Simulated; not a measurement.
In doubt: one-shot GW on d or f shells is unsure, so the values of those runs are not to be relied on.

Rows from a G0W0 calculation on Ba2CeSnO6 (Fm-3m) (G0W0 on PBEsol, plane waves, PAW; PAW set soft_1; 4×4×4 mesh, 890 empty bands, screening to 180 eV, PAW set soft_1 files), in eV. Spin-orbit coupling is left out.

```tsv
row	k	band	start	Σx	Σc at the solution	Vxc
A	(0.000, 0.000, -0.500)	c1	10.937	-22.481	-12.983	-37.432
B	(0.000, 0.000, -0.500)	c2	11.195	-23.446	-12.344	-37.730
C	(0.000, 0.250, -0.250)	v1	8.587	-26.364	3.643	-22.272
D	(0.000, 0.250, -0.250)	c2	11.191	-23.459	-12.303	-37.706
E	(0.000, 0.250, -0.250)	c1	10.942	-22.532	-12.999	-37.497
F	(0.000, 0.000, -0.500)	v1	8.584	-26.352	3.635	-22.267
```

Work out each quasiparticle level and how far it moved.

The quasiparticle equation reads E = start + Σx + Σc(E) − Vxc.

```tsv
row	E (eV)	shift (eV)
A	12.905	+1.968
B	13.136	+1.941
C	8.139	−0.449
D	13.135	+1.944
E	12.908	+1.966
F	8.135	−0.450
```

The gap over the computed points goes from 2.18 eV to 4.77 eV.

Limits: not at the basis limit; f levels unsure; no spin polarisation; f levels unsure; no spin-orbit coupling.

Cost of the run (G0W0, PBEsol, Ba2CeSnO6, 10 atoms, k-mesh 4×4×4, cutoff 420 eV, 890 empty bands, screening cutoff 180 eV, contour deformation): 75 s of wall time on 1 × NVIDIA H100 80GB HBM3 (shared by up to 6 runs) with 2 threads of AMD EPYC 7R13 (Zen 3), shared host.

[Paths, hosts, dates, memory and timing lines, banners, echoed tables and standing remarks are left out of the program output.]

[Logs are printed without paths, hosts, clocks, repeated set-up lines and the standing remarks that a program may print on its own settings, such as how far it seeks lower states.]

[Runs of the session that timed out or met a known fault of the program may be left out.]

[Cells called generated may have been cut or substituted from an entry of the Crystallography Open Database or the Materials Project.]

[Hosts, paths, dates, database ids (printed as entryN), source tags and the programs' standing remarks are cut or masked in the printed files.]
